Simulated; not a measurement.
# Na_i (void) in In2O3 (R-3c), charge +1, part 2 of 2

How does the lattice of In2O3 (R-3c) respond to Na_i (void) at charge +1, and which states lie at the filling edge? The model is a cell of 80 host atoms with 1 Na put in.

Plane-wave PAW DFT, r2SCAN; relaxation and single points of a defect supercell at fixed charge in a uniform background.

So far: The starting structure; Geometry, r2SCAN.

## 3. Single point on the relaxed structure

Level of this step: plane-wave PAW DFT, r2SCAN; single point of a charged defect supercell on the structure relaxed with r2SCAN; PAW set soft_1.

Defect states can disperse in a cell of this size, so the energy is taken again at a 2×2×2 shifted mesh, on the relaxed structure. This run also reports how far each state near the gap is spread.

The sampling is now a 2×2×2 shifted mesh.

qp1.point/input.yaml

```yaml
crystal:
  checkpoint: "../qp1.relax.run"
  host: checkpoint
total_charge: 1
basis:
  ecutwfc: 500
  xc_grid: 2
hamiltonian:
  xc: r2scan
  pseudopotentials: { kind: paw, paw: { folder: soft_1 } }
kpoints:
  mp_grid: { grid: [2, 2, 2], shift: [0.5, 0.5, 0.5] }
scf:
  occupations: { method: fermi_dirac, width: 0.01 }
  max_iter: 80
output:
  forces: true
  eigenvalues: true
  charged_corrections:
    epsilon: [5.22, 5.22, 4.98]
    static_epsilon: [12.14, 12.14, 15.15]
    defect_position: [0.266581, 0.22134, 0.262079]
  eigenstates: { localisation: true }
  populations: true
  band_densities: [{ bands: [v1, v1] }, { bands: [c1, c1] }]
  write_density: true
  write_potential: true
  volumetric_format: npy
checkpoint:
  read: "../qp1.relax.run"
  write: "../qp1.point.run"
  compress: false
  write_wavefunctions: false
  write_every: 100000
```

Command:

```console
dft run input.yaml --threads 4 --pin off --max-ram 15073MiB --backend cpu --events-out ev --progress --plain --runs-dir out
```

Numbers of over 12 decimals in the logs are rounded to 6 here.

What it wrote:

```text
[...]
crystal.checkpoint: the structure is that of <dir>, a `relax` run, at its step 6: its result, under r2scan at a charge of 1 e; 81 atoms read, 0 with a starting moment; crystal.structure_sha256 for this input is
[...]
Crystal: 81 atoms, lattice volume = 1020.616 Å³
Basis set: ecut = 500 eV, 25859 PW (Γ), exchange–correlation on 180×180×180 points (8 copies of the dense FFT grid, shifted against one another)
Bands: 437, of which v1, the nominal top of the filled ones, is band 356 counted from 1 (355 counted from 0)
Symmetry: 1 space group operations
[...]
k-points: 4 of 8 (time reversal used)
[...]
SCF iter   6: F=-208392.905703 eV  HF=-208392.905703 eV  |F-HF|=7.19e-9  |Δ(HF+E_count)|=   2.23e-7  Δρ=1.96e-6  dr2=3.59e-8  dr2_τ=3.14e-9  ethr=1.40e-11  ⟨swp⟩=7.5  Hψ=11587  notcnv=0
SCF 1 converged in 6 iterations: F = -208392.905703 eV  dr2 = 3.59e-8
[...]
SCF converged after 6 iterations
Free energy (F): -208392.905703 eV
[...]
Internal energy: -208392.905703 eV  (E = F + TS)
E sigma→0 (E₀):  -208392.905703 eV
Fermi energy:    9.723725 eV
[...]
--- Forces (eV/Å), atoms counted from 1 ---
  atom   1  In     0.00357761    -0.00327896    -0.01466782
  atom   2  In    -0.00102975    -0.00039747    -0.00867733
  atom   3  In     0.00408609    -0.00070869     0.01364234
  [... 1 atom left out ...]
  atom   5  O      0.00579808    -0.01457776     0.00546968
  atom   6  O     -0.01503702     0.00058208     0.00278423
  atom   7  O      0.00887075     0.01114769     0.00320607
  atom   8  O     -0.00833777     0.01298206    -0.00521570
  atom   9  O     -0.00962586    -0.01115164    -0.00694448
  atom  10  O      0.01583633    -0.00005533    -0.00543205
  [... 11 atoms left out ...]
  atom  22  In    -0.00573260     0.00256791     0.00177813
  [... 58 atoms left out ...]
  atom  81  Na    -0.00517213     0.00228732     0.00132779
  max |Σ_I F_I| component: 3.76e-4 eV/Å
[...]
F Makov-Payne    = n/a  (the rows are of the electrons' constant alone; dft place-levels tells what screens the charge)
[...]
--- Band table (eV) ---
[...]
[... further k-points left out ...]
--- Löwdin populations: 81 sites ---
  site symbol       q [e]
     0     In     11.8087
     1     In     11.7287
     2     In     11.8087
  [... 1 atom left out ...]
     4      O      6.8177
     5      O      6.8179
     6      O      6.8179
     7      O      6.8179
     8      O      6.8178
     9      O      6.8179
  [... 11 atoms left out ...]
    21     In     11.7485
  [... 58 atoms left out ...]
    80     Na      8.1307
  spilling = 0.003658 (of n_electrons = 712.000000)
--- Band densities, each state counted as filled ---
  window                                       electrons  max residual (eV)  cut levels
  bands: [v1, v1]                               2.000000             2.3e-9           1
  bands: [c1, c1]                               2.000000             4.8e-5           0
```

Wall time 4.1 min (4 threads of Arm Neoverse V1, shared host); peak memory 9.6 GiB.

Under r2SCAN at a 2×2×2 shifted mesh the largest force component on this structure is 0.02 eV/Å.

From eigenstates.tsv, first k-point; energies on the run's zero. The participation number counts the atoms that a state is spread over, of 81; bands count from 0.

| spin | band | energy (eV) | occupation | participation | largest share on | share |
| --- | --- | --- | --- | --- | --- | --- |
| both | 350 | 8.515 | 2.00 | 42.4 | O26 | 0.06 |
| both | 351 | 8.533 | 2.00 | 43.5 | O70 | 0.05 |
| both | 352 | 8.533 | 2.00 | 43.5 | O57 | 0.05 |
| both | 353 | 8.557 | 2.00 | 47.1 | O76 | 0.03 |
| both | 354 | 8.580 | 2.00 | 36.2 | O30 | 0.07 |
| both | 355 | 8.580 | 2.00 | 36.2 | O47 | 0.07 |
| both | 356 | 10.847 | 0.00 | 80.1 | In2 | 0.02 |
| both | 357 | 12.673 | 0.00 | 80.0 | In2 | 0.02 |
| both | 358 | 13.935 | 0.00 | 58.1 | In2 | 0.04 |
| both | 359 | 13.968 | 0.00 | 67.1 | In12 | 0.03 |
| both | 360 | 13.968 | 0.00 | 67.2 | In24 | 0.03 |

Under r2SCAN at the first k-point of a 2×2×2 shifted mesh, the highest filled state is spread over 36 of 81 atoms, and the lowest empty one, 2.27 eV above it, is spread over 80 of 81 atoms.

Valence electrons by atom (Löwdin), nearest atoms first, with the excess over far atoms of the same element, which can also hold differences between inequivalent host sites (the log counts sites from 0):

| atom | distance from the centre (Å) | electrons | excess |
| --- | --- | --- | --- |
| Na81 | 0.27 | 8.131 | - |
| O7 | 2.06 | 6.818 | 0.039 |
| O8 | 2.07 | 6.818 | 0.039 |
| O6 | 2.27 | 6.818 | 0.039 |
| O10 | 2.27 | 6.818 | 0.039 |
| O5 | 2.45 | 6.818 | 0.038 |
| O9 | 2.46 | 6.818 | 0.039 |
| In3 | 2.46 | 11.809 | 0.078 |

Smooth density of the highest filled band in the ac plane at fractional y = 0.221, through the centre, with atoms of O and In and Na within 0.45 Å of it.

Ten steps, logarithmic in the rise over the least value, from '0' (0.00 × 1e-2 Å⁻³) to '9' (4.44 × 1e-2 Å⁻³), each cell a mean:
```
001367531012465310025775200257641
000246641000122210012454210013431
000013331000000000000122200000010
000000110000000000000000000000000
001100000001222100000000000011110
100000000002344310000000000012332
100132000001245431001210000012333
200134300110023431001331000001232
100013320244311111000233112321111
001111110257751000012111013665310
013443100137974100134420013699631
013576420025896310146741002589852
101467641002576420035763100258863
100124542000123310002454200013443
000001221000000100000122100000111
000000000000000000000000000000000
000000000001222100000000000011000
000000000001233310000000000123221
100010000000123321002210000013332
100132000000012221001331000001222
000033200222100000001342001221001
012112101355420000122222013554200
013442000368863101246531013687520
012565310147885210146763102589631
```
Columns run along a (11.6 Å), rows up along c (11.6 Å). Atoms in or near the plane, at fractional coordinates: O at (0.37, 0.03), In at (0.18, 0.68), O at (0.37, 0.53), O at (0.13, 0.96), In at (0.68, 0.18), O at (0.87, 0.02), In at (0.68, 0.68), O at (0.88, 0.52), Na at (0.25, 0.25).

Smooth density of the lowest empty band in the ac plane at fractional y = 0.221, through the centre, with atoms of O and In and Na within 0.45 Å of it.

Ten even steps from '0' (0.01 × 1e-2 Å⁻³) to '9' (2.93 × 1e-2 Å⁻³), each cell a mean:
```
000023100000121000000210000002200
000000000010000000000000000000000
000000000011000000000000001110000
000000000000000000000000000100000
000000000000000000000000000000000
000000000000000000000000000000000
000000110000000000010011100000000
000000010000000000000000100000000
000000000000000000000000000000000
000000010001100000000001000010000
000000000004740000000000000265100
000011000001572000001210000049610
000001100000011000000110000001310
000000000000000000000000000100000
000000000001100000000000001110000
000000000000000000000000000100000
000000000000000000000000000000000
000000000000000000000000000000000
001111000000000000010011000000000
001001110000000000010000100000000
000000110000000000000000000000000
000000010001000000000001000000000
000000000015520000000000000374000
000131000003971000002210000179400
```
Columns run along a (11.6 Å), rows up along c (11.6 Å). Atoms in or near the plane, at fractional coordinates: O at (0.37, 0.03), In at (0.18, 0.68), O at (0.37, 0.53), O at (0.13, 0.96), In at (0.68, 0.18), O at (0.87, 0.02), In at (0.68, 0.68), O at (0.88, 0.52), Na at (0.25, 0.25).

Electrostatic potential energy in the ac plane at fractional y = 0.221, through the centre, with atoms of O and In and Na within 0.45 Å of it. With pseudopotentials it is smooth inside the atoms' cores, unlike the true potential.

Ten even steps from '0' (-26 eV) to '9' (15 eV), each cell a mean:
```
999720489888536999996338998863269
999985688877899999999989987788899
999999999764579999999999987557899
999999999874457999999999997545789
999899999987667899999999999876789
987667899999888899876689999998889
985212479999999999741125899999999
986200037999999999851001589999999
998510014899999999984100269999999
999874224763479999998632368768999
999988777860016999986787788201599
889733799985102898883148999600059
999862489988756899997327999973259
999998899887889999999989988788999
999999999886678999999999987557899
999998878887767899999999998645789
999998611488888899989999999876789
988888710038998998866689999998888
875446762027999999731136899999999
984101477778999999840001589999999
986200147899999999974000279999999
998731137865799999998532368679999
999876667830038989986787787101699
898424888971004888872259998400179
```
Columns run along a (11.6 Å; values clipped at the 3rd and 97th percentile), rows up along c (11.6 Å). Atoms in or near the plane, at fractional coordinates: O at (0.37, 0.03), In at (0.18, 0.68), O at (0.37, 0.53), O at (0.13, 0.96), In at (0.68, 0.18), O at (0.87, 0.02), In at (0.68, 0.68), O at (0.88, 0.52), Na at (0.25, 0.25).

From the caveats of place-levels on the r2SCAN run of this state at a 2×2×2 shifted mesh, each cut to its opening words:

- charge +1: it parts from the run at its places by a charge that spreads by about 4.4 Å along one vector (1.6 Å or more is wide), by its potential at epsilon [5.22, 5.22, [...]
- charge +1: its displacements don't fall off away from the defect: farther atoms stand 0.039 Å off the host's places

## 4. Summary of results

| Item | Value |
| --- | --- |
| charge | +1 |
| total moment | none, the run has no spin polarisation |
| energy gained in the first finished relaxation of this state as set up | 3.81 eV, from the start as set up |
| largest displacement from the places given at the start | 0.37 Å |
| neighbours of Na81 | O 2.25, O 2.25, O 2.25, O 2.25, O 2.25, O 2.25 Å |
| highest filled state at the first k-point | spread over 36 of 81 atoms |
| lowest empty state at the first k-point | 2.27 eV above it, spread over 80 of 81 atoms |

At charge +1 the cell relaxes by 3.81 eV from its start (a figure that depends in part on that start) in its first finished relaxation; after the last one (r2SCAN) atoms stand up to 0.37 Å from the places given at the start; at the first k-point the highest filled state is spread over 36 of 81 atoms and the lowest empty one lies 2.27 eV above it. place-levels (r2SCAN) holds charge +1 at 0 μB, and puts (+1/0) at 1.82 eV (with band filling) above the valence top, with a gap of 1.80 eV. The energy fell by 3.810 eV from the randomly displaced start; against the sites as typed, In1 ends farthest off, by 0.37 Å, once the mean shift is taken out. Against a neutral run at the same places, place-levels reads the difference in charge as wide (4.38 Å where it is widest against the cell, wide from 1.57 Å); the carrier so read can be that of either run. What this leaves open: r2SCAN makes the gap too small and tends to spread out bound carriers; spin–orbit coupling, which can matter with heavy atoms, is left out.

[Logs are printed without paths, hosts, clocks, repeated set-up lines and the standing remarks that a program may print on its own settings, such as how far it seeks lower states.]

[Hosts, paths, dates, database ids (printed as entryN), source tags and the programs' standing remarks are cut or masked in the printed files.]

[A defect's name tells the site on which it was built; relaxed atoms can leave that site.]

[For some hosts the program warned that the k-mesh of the response run may be too coarse for force constants and the static dielectric constant; such warnings are not shown here.]
